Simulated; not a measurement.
In doubt: masses and optical values from hybrid runs of this build are listed as unsure (in some of the runs), which bears on the screening that GW takes from such a start.

The crystal is ZrO2 (P2_1/c).

```
Zr O
1.0
     5.14870    0.00000    0.00000
     0.00000    5.20230    0.00000
    -0.84776    0.00000    5.25516
Zr O
4 8
Cartesian
  1.2449 0.2065 1.0983
  3.4799 2.8077 1.5293
  3.0560 4.9958 4.1568
  0.8210 2.3946 3.7259
  1.9055 3.9324 2.5183
  2.8193 1.3313 0.1093
  2.3954 1.2699 2.7369
  1.4816 3.8710 5.1459
  0.0637 1.7246 1.8199
  4.6611 4.3257 0.8077
  4.2372 3.4777 3.4353
  -0.3601 0.8766 4.4474
```

The cell and positions come from the Crystallography Open Database and are kept as given unless a step says otherwise.

Gaps computed with an electronic-structure code without a self-energy: HSE06 5.22 eV.

Q: What gap should G0W0 on HSE06 give (4×4×4 mesh, 972 empty bands, screening to 210 eV, hard PAW files)?

About 5.81 eV: on its mesh the run moves the gap from 5.22 eV by +0.59 eV. Bands and cutoff are finite, so the gap is not at the basis limit. The miss can reach some tenths of an eV and take either sign; the mesh is an error of its own. The many-body steps are scalar-relativistic: spin-orbit coupling is not in them.

Measured cost of this study's runs, whether or not they are used above (ZrO2, 12 atoms), all on 1 × NVIDIA GB200 with 32 threads of Arm Neoverse V2, shared host:

| run | level | k-mesh | cutoff | empty bands | screening cutoff | frequencies | wall time |
| --- | --- | --- | --- | --- | --- | --- | --- |
| SCF and bands | LDA | 4×4×4 | 420 eV | – | – | – | 1.9 s |
| G0W0 | LDA | 4×4×4 | 930 eV | 473 | 130 eV | contour deformation | 38 s |
| G0W0 | LDA | 4×4×4 | 930 eV | 972 | 210 eV | contour deformation | 100 s |
| G0W0 | LDA | 4×4×4 | 930 eV | 1916 | 330 eV | contour deformation | 5 min |
| G0W0 | LDA | 6×6×6 | 930 eV | 473 | 130 eV | contour deformation | 5.5 min |
| SCF and bands | HSE06 | 4×4×4 | 420 eV | – | – | – | 9.4 s |
| G0W0 | HSE06 | 4×4×4 | 930 eV | 972 | 210 eV | contour deformation | 6.4 min |
| SCF and bands | LDA, spin-orbit | 4×4×4 | 420 eV | – | – | – | 2 s |
| SCF and bands | HSE06, spin-orbit | 4×4×4 | 420 eV | – | – | – | 40 s |
| G0W0 | PBE0 | 4×4×4 | 930 eV | 972 | 210 eV | contour deformation | 6.4 min |

[Paths, hosts, dates, memory and timing lines, banners, echoed tables and standing remarks are left out of the program output.]

[Logs are printed without paths, hosts, clocks, repeated set-up lines and the standing remarks that a program may print on its own settings, such as how far it seeks lower states.]

[Runs of the session that timed out or met a known fault of the program may be left out.]

[Cells called generated may have been cut or substituted from an entry of the Crystallography Open Database or the Materials Project.]

[Hosts, paths, dates, database ids (printed as entryN), source tags and the programs' standing remarks are cut or masked in the printed files.]
